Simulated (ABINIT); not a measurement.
# A GW chain in ABINIT: SiO2 (P2_1), part 3 of 3

Aim: the G0W0 gap of SiO2 (P2_1) on LDA, step by step.

ABINIT 10.8.3; LDA and many-body steps on it, plane waves. Known limits of the many-body steps: not at the basis limit; coarse k mesh.

So far. Step 3 (Bands along the symmetry lines): The gap is 5.554 eV, as in the run before at this level. Step 4 (Empty states on the mesh, 2×1×2 mesh, 339 bands): On this mesh the gap is 5.554 eV.

**5. Screening, 2×1×2 mesh, 309 bands, screening to 106.1 eV**

The RPA dielectric matrix is built and inverted for each q.

This step: RPA screening on LDA, plane waves, norm-conserving pseudopotentials.

The input, run.abi:

```
acell 3*1.0 Angstrom
rprim 
  4.930783721800 0.000000000000 -0.000000000000
  0.000000000000 8.179713660000 0.000000000000
  -2.378049316600 0.000000000000 4.404031359800
ntypat 2
znucl 14 8
natom 12
typat 1 1 1 1 2 2 2 2 2 2 2 2
xred 
  0.581462140000 0.937782600000 0.349491010000
  0.745753340000 0.563659710000 0.306219100000
  0.418537860000 0.437782600000 0.650508990000
  0.254246660000 0.063659710000 0.693780900000
  0.451179880000 0.946266160000 0.590215940000
  0.650775940000 0.750688990000 0.309444700000
  0.109105450000 0.545415150000 0.534099710000
  0.677503320000 0.511286390000 0.969438490000
  0.548820120000 0.446266160000 0.409784060000
  0.349224060000 0.250688990000 0.690555300000
  0.890894550000 0.045415150000 0.465900290000
  0.322496680000 0.011286390000 0.030561510000
pp_dirpath "pseudos"
pseudos "Si.upf, O.upf"
ecut 36
ngkpt 2 1 2
nshiftk 1
shiftk 0 0 0
kptopt 1
chksymbreak 0
istwfk *1
occopt 1
irdwfk 1
optdriver 3
nband 309
ecuteps 3.9
inclvkb 2
awtr 1
symchi 1
indata_prefix "in"
outdata_prefix "out"
tmpdata_prefix "tmp"
```

Command:

```console
$ OMP_NUM_THREADS=1 mpirun -n 8 abinit run.abi > log
```

Numbers of over 12 decimals in the logs are rounded to 6 here.

The program printed:

```text
.Version 10.8.3 of ABINIT. v10.8.2 released Aug 2026.

 Symmetries : space group P2_1 (#  4); Bravais mP (primitive monocl.)
[... echo of the input left out ...]
== DATASET  1 ==================================================================
-   mpi_nproc: 8, omp_nthreads: 1 (-1 if OMP is not activated)

--- !DatasetInfo
iteration_state: {dtset: 1, }
dimensions: {natom: 12, nkpt: 4, mband: 309, nsppol: 1, nspinor: 1, nspden: 1, mpw: 12398, }
cutoff_energies: {ecut:  36.0, pawecutdg:  -1.0, }
electrons: {nelect:   6.40000000E+01, charge:   0.00000000E+00, occopt:   1.00000000E+00, tsmear:   1.00000000E-02, }

 SCREENING: Calculation of the susceptibility and dielectric matrices

 Based on a program developped by R.W. Godby, V. Olevano, G. Onida, and L. Reining.
 Incorporated in ABINIT by V. Olevano, G.-M. Rignanese, and M. Torrent.
.Using double precision arithmetic ; gwpc =  8

[... cell and pseudopotentials left out ...]
--------------------------------------------------------------------------------

 ==== K-mesh for the wavefunctions ====
 Number of points in the irreducible wedge :     4
[... list of points left out ...]
 Together with  2 symmetry operations and time-reversal symmetry
 yields     4 points in the full Brillouin Zone.

 ==== Q-mesh for the screening function ====
 Number of points in the irreducible wedge :     4
[... list of points left out ...]
 Together with  2 symmetry operations and time-reversal symmetry
 yields     4 points in the full Brillouin Zone.

 setmesh: FFT mesh size selected  =    30x   60x   30
          total number of points  =        54000

 vcoul_init : cutoff-mode = AUXILIARY_FUNCTION
 q-points for optical limit:   1
     1)      0.000010    0.000020    0.000030

- screening: taking advantage of time-reversal symmetry
- Maximum band index for partially occupied states nbvw = 32
- Remaining bands to be divided among processors   nbcw = 277
- Number of bands treated by each node ~34

 Number of electrons calculated from density =   64.0000; Expected =   64.0000
 average of density, n =  0.053392
 r_s =    1.6474
 omega_plasma =   22.2892 [eV]

 calculating chi0 at frequencies [eV] :
  1    0.000000E+00    0.000000E+00
  2    0.000000E+00    2.228923E+01

--------------------------------------------------------------------------------
  q-point number  1        q = ( 0.000000, 0.000000, 0.000000) [r.l.u.]
--------------------------------------------------------------------------------
[... chi0 elements left out ...]
 For q-point:  0.000010 0.000020 0.000030
  dielectric constant =   2.1913
  dielectric constant without local fields =   2.3762

  Average fulfillment of the sum rule on Im[epsilon] for q-point    1 :     70.62  [%]
[... wings left out ...]
  q-point number  2        q = ( 0.500000, 0.000000, 0.000000) [r.l.u.]
--------------------------------------------------------------------------------
[... chi0 elements left out ...]
  Average fulfillment of the sum rule on Im[epsilon] for q-point    2 :     72.56  [%]

 [... 2 further q-points ...]
```

Elapsed: 1.8 min, on 8 MPI ranks of Arm Neoverse V2, shared host; peak memory 4 GiB.

This step gave:

| Quantity | Value |
| --- | --- |
| ε∞ with local fields, on this mesh, along the program's q direction | 2.191 |
| the same without local fields | 2.376 |
| plasma frequency | 22.29 eV |
| plane waves in the screening matrix | 435 |

Local fields lower ε∞ by 8 %. On a Γ-centred mesh this coarse the value itself is usually too large, while a short band sum pulls it down.

**6. Self-energy, 2×1×2 mesh, 309 bands, screening to 106.1 eV**

The self-energy is evaluated for the states that the input lists, and the levels follow from it, in one-shot runs by the linearised quasiparticle equation.

This step: G0W0 on LDA, plane waves, norm-conserving pseudopotentials.

run.abi, as its differences from that of step 5:

```diff
@@ -33,8 +33,21 @@
 irdwfk 1
-optdriver 3
+optdriver 4
 nband 309
+gwcalctyp 0
+ecutsigx 36
+symsigma 1
+nkptgw 4
+kptgw 
+  0.0000000000 0.0000000000 0.0000000000
+  0.5000000000 0.0000000000 0.0000000000
+  0.0000000000 0.0000000000 0.5000000000
+  0.5000000000 0.0000000000 0.5000000000
+bdgw 
+  9 36
+  9 36
+  9 36
+  9 36
 ecuteps 3.9
-inclvkb 2
-awtr 1
-symchi 1
+irdscr 1
+ppmodel 1
 indata_prefix "in"
```

The program printed:

```text
.Version 10.8.3 of ABINIT. v10.8.2 released Aug 2026.

 Symmetries : space group P2_1 (#  4); Bravais mP (primitive monocl.)
[... echo of the input left out ...]
== DATASET  1 ==================================================================
-   mpi_nproc: 8, omp_nthreads: 1 (-1 if OMP is not activated)

--- !DatasetInfo
iteration_state: {dtset: 1, }
dimensions: {natom: 12, nkpt: 4, mband: 309, nsppol: 1, nspinor: 1, nspden: 1, mpw: 12398, }
cutoff_energies: {ecut:  36.0, pawecutdg:  -1.0, }
electrons: {nelect:   6.40000000E+01, charge:   0.00000000E+00, occopt:   1.00000000E+00, tsmear:   1.00000000E-02, }

 SIGMA: Calculation of the GW corrections

 Based on a program developped by R.W. Godby, V. Olevano, G. Onida, and L. Reining.
 Incorporated in ABINIT by V. Olevano, G.-M. Rignanese, and M. Torrent.
.Using double precision arithmetic ; gwpc =  8

[... cell and pseudopotentials left out ...]
--------------------------------------------------------------------------------

 ==== K-mesh for the wavefunctions ====
 Number of points in the irreducible wedge :     4
[... list of points left out ...]
 Together with  2 symmetry operations and time-reversal symmetry
 yields     4 points in the full Brillouin Zone.

 ==== Q-mesh for screening function ====
 Number of points in the irreducible wedge :     4
[... list of points left out ...]
 Together with  2 symmetry operations and time-reversal symmetry
 yields     4 points in the full Brillouin Zone.

 vcoul_init : cutoff-mode = AUXILIARY_FUNCTION
 q-points for optical limit:   1
     1)      0.000010    0.000020    0.000030
 setmesh: FFT mesh size selected  =    45x   90x   45
          total number of points  =       182250

 Number of electrons calculated from density =   64.0000; Expected =   64.0000
 average of density, n =  0.053392
 r_s =    1.6474
 omega_plasma =   22.2892 [eV]

 === KS Band Gaps ===
  >>>> For spin  1
   Minimum direct gap =   5.5543 [eV], located at k-point      :   0.0000  0.0000  0.0000
   Fundamental gap    =   5.5543 [eV], Top of valence bands at :   0.0000  0.0000  0.0000
                                       Bottom of conduction at :   0.0000  0.0000  0.0000
 SIGMA fundamental parameters:
 PLASMON POLE MODEL  1
 number of plane-waves for SigmaX                12393
 number of plane-waves for SigmaC and W            435
 number of plane-waves for wavefunctions         12393
 number of bands                                   309
 number of independent spin polarizations            1
 number of spinorial components                      1
 number of k-points in IBZ                           4
 number of q-points in IBZ                           4
 number of symmetry operations                       2
 number of k-points in BZ                            4
 number of q-points in BZ                            4
 number of frequencies for dSigma/dE                 9
 frequency step for dSigma/dE [eV]                0.25
 number of omega for Sigma on real axis              0
 max omega for Sigma on real axis  [eV]           0.00
 zcut for avoiding poles [eV]                     0.10

 EPSILON^-1 parameters (SCR file):
 dimension of the eps^-1 matrix on file            435
 dimension of the eps^-1 matrix used               435
 number of plane-waves for wavefunctions         12393
 number of bands                                   309
 number of q-points in IBZ                           4
 number of frequencies                               2
 number of real frequencies                          1
 number of imag frequencies                          1

 matrix elements of self-energy operator (all in [eV])

 Perturbative Calculation

--- !SelfEnergy_ee
iteration_state: {dtset: 1, }
kpoint     : [   0.000,    0.000,    0.000, ]
spin       : 1
KS_gap     :    5.554
QP_gap     :    8.552
Delta_QP_KS:    2.998
data: !SigmaeeData |
     Band     E0 <VxcDFT>   SigX SigC(E0)      Z dSigC/dE  Sig(E)    E-E0       E
        9 -10.631 -16.361 -23.675   4.423   0.789  -0.267 -18.643  -2.282 -12.913
       10  -9.388 -16.953 -24.062   4.305   0.801  -0.249 -19.198  -2.246 -11.634
       11  -7.612 -18.276 -24.988   4.125   0.811  -0.233 -20.374  -2.098  -9.711
       12  -6.855 -17.825 -24.497   4.090   0.811  -0.234 -19.917  -2.092  -8.948
       13  -6.728 -17.634 -24.300   4.086   0.809  -0.236 -19.722  -2.088  -8.816
       14  -6.575 -17.641 -24.267   4.060   0.810  -0.235 -19.718  -2.077  -8.652
       15  -6.552 -17.861 -24.433   4.041   0.812  -0.232 -19.916  -2.055  -8.607
       16  -6.312 -18.044 -24.549   4.010   0.812  -0.231 -20.071  -2.027  -8.339
       17  -4.030 -16.555 -22.761   3.803   0.814  -0.228 -18.512  -1.957  -5.987
       18  -3.735 -17.472 -23.858   4.028   0.809  -0.236 -19.380  -1.909  -5.644
[...]
--- !SelfEnergy_ee
iteration_state: {dtset: 1, }
kpoint     : [   0.500,    0.000,    0.000, ]
spin       : 1
KS_gap     :    8.186
QP_gap     :   11.648
Delta_QP_KS:    3.463
data: !SigmaeeData |
     Band     E0 <VxcDFT>   SigX SigC(E0)      Z dSigC/dE  Sig(E)    E-E0       E
[...]
--- !SelfEnergy_ee
iteration_state: {dtset: 1, }
kpoint     : [   0.000,    0.000,    0.500, ]
spin       : 1
KS_gap     :    7.850
QP_gap     :   11.251
Delta_QP_KS:    3.401
data: !SigmaeeData |
     Band     E0 <VxcDFT>   SigX SigC(E0)      Z dSigC/dE  Sig(E)    E-E0       E
[...]
--- !SelfEnergy_ee
iteration_state: {dtset: 1, }
kpoint     : [   0.500,    0.000,    0.500, ]
spin       : 1
KS_gap     :    8.045
QP_gap     :   11.439
Delta_QP_KS:    3.394
data: !SigmaeeData |
     Band     E0 <VxcDFT>   SigX SigC(E0)      Z dSigC/dE  Sig(E)    E-E0       E
[...]
32  -1.070 -19.876 -25.703   3.945   0.816  -0.225 -21.412  -1.536  -2.605
       33   6.975 -11.768  -6.493  -3.125   0.865  -0.157  -9.910   1.859   8.833
       34   7.054  -9.597  -5.038  -2.729   0.876  -0.141  -7.993   1.604   8.658
       35   7.844  -8.162  -3.612  -2.817   0.882  -0.134  -6.633   1.529   9.373
       36   8.234 -12.531  -6.751  -3.355   0.857  -0.167 -10.453   2.078  10.311

 New Fermi energy :        6.341444E-02 Ha ,    1.725595E+00 eV

 === QP Band Gaps ===
  >>>> For spin  1
   Minimum direct gap =   8.5519 [eV], located at k-point      :   0.0000  0.0000  0.0000
   Fundamental gap    =   8.5519 [eV], Top of valence bands at :   0.0000  0.0000  0.0000
                                       Bottom of conduction at :   0.0000  0.0000  0.0000

== END DATASET(S) ==============================================================
================================================================================

 -outvars: echo values of variables after computation  --------
           etotal      0.0000000000E+00
            nband         309
             nkpt           4
          spgroup           4
 [... the other variables as echoed above ...]

 Calculation completed.
```

It took 2.4 min on 8 MPI ranks; peak memory 4.1 GiB.

Numbers from this step:

```yaml
g0w0_gap_on_the_mesh: 8.552 eV
starting_gap_on_the_mesh: 5.554 eV
k_of_the_valence_top: 0, 0, 0
k_of_the_conduction_bottom: 0, 0, 0
z_at_the_valence_top: 0.816
z_at_the_conduction_bottom: 0.879
least_direct_g0w0_gap_on_the_computed_points: 8.552 eV
```

The gap on the mesh goes from 5.55 eV to 8.55 eV, a correction of +3.00 eV.

Limits: finite bands, cutoff and mesh; coarse k mesh. v1 is the top filled band, c1 the lowest empty one. Levels before and after the correction, in eV, zero at the valence-band top of each column:

```csv
,conduction bottom,valence top
Kohn-Sham,5.55,0.00
G0W0,8.55,0.00
```

```csv
,level,energy (eV)
Kohn-Sham,Γ v4,-0.579
Kohn-Sham,Γ v3,-0.353
Kohn-Sham,Γ v2,-0.138
Kohn-Sham,Γ v1,0.000
Kohn-Sham,Γ c1,5.554
Kohn-Sham,Γ c2,7.903
Kohn-Sham,Γ c3,8.443
Kohn-Sham,Γ c4,8.878
G0W0,Γ v4,-0.683
G0W0,Γ v3,-0.416
G0W0,Γ v2,-0.165
G0W0,Γ v1,0.000
G0W0,Γ c1,8.552
G0W0,Γ c2,11.322
G0W0,Γ c3,11.562
G0W0,Γ c4,12.334
```

**7. Where the time went**

Times are wall times on the hardware named with each run, good to a factor of about two.

```csv
step,time,share,memory (GiB)
ground state,98 s,16 %,1.1
bands along the symmetry lines,82 s,14 %,1.1
empty states on the mesh,2.8 min,28 %,0.67
screening,1.8 min,18 %,4.0
self-energy,2.4 min,24 %,4.1
```

**8. What came out**

```json
{
 "LDA gap": "5.55 eV, direct",
 "G0W0 gap on the mesh": "8.55 eV",
 "GW settings": "2×1×2 mesh, 309 bands, screening to 106.1 eV, Godby-Needs plasmon pole",
 "known limits": "not at the basis limit; coarse k mesh"
}
```

G0W0 moves the gap on the mesh from 5.55 eV to 8.55 eV (+3.00 eV), with Z of 0.82 and 0.88 at the edges. Local fields lower the RPA ε∞ on this mesh from 2.38 to 2.19; a Γ-centred mesh this coarse tends to raise both, most where the direct gap is narrow, while a short band sum lowers them. Bands and cutoff are finite, so the gap is not at the basis limit. The miss can reach some tenths of an eV and take either sign; the mesh is an error of its own. The 2×1×2 mesh is coarse for this cell, which bears on the long-range parts of exchange and screening.

[Paths, hosts, dates, memory and timing lines, banners, echoed tables and standing remarks are left out of the program output.]

[Logs are printed without paths, hosts, clocks, repeated set-up lines and the standing remarks that a program may print on its own settings, such as how far it seeks lower states.]

[Runs of the session that timed out or met a known fault of the program may be left out.]

[Hosts, paths, dates, database ids (printed as entryN), source tags and the programs' standing remarks are cut or masked in the printed files.]

[G0W0 gaps are taken among the corrected bands and points alone; a level outside them can change the order at an edge.]

[Where the unnamed code stands beside ABINIT at settings called matched, ABINIT's density can come from a denser mesh and the files from another edition; pairs whose starting gaps differed by over 0.03 eV were left out, so agreement reads better than it is.]
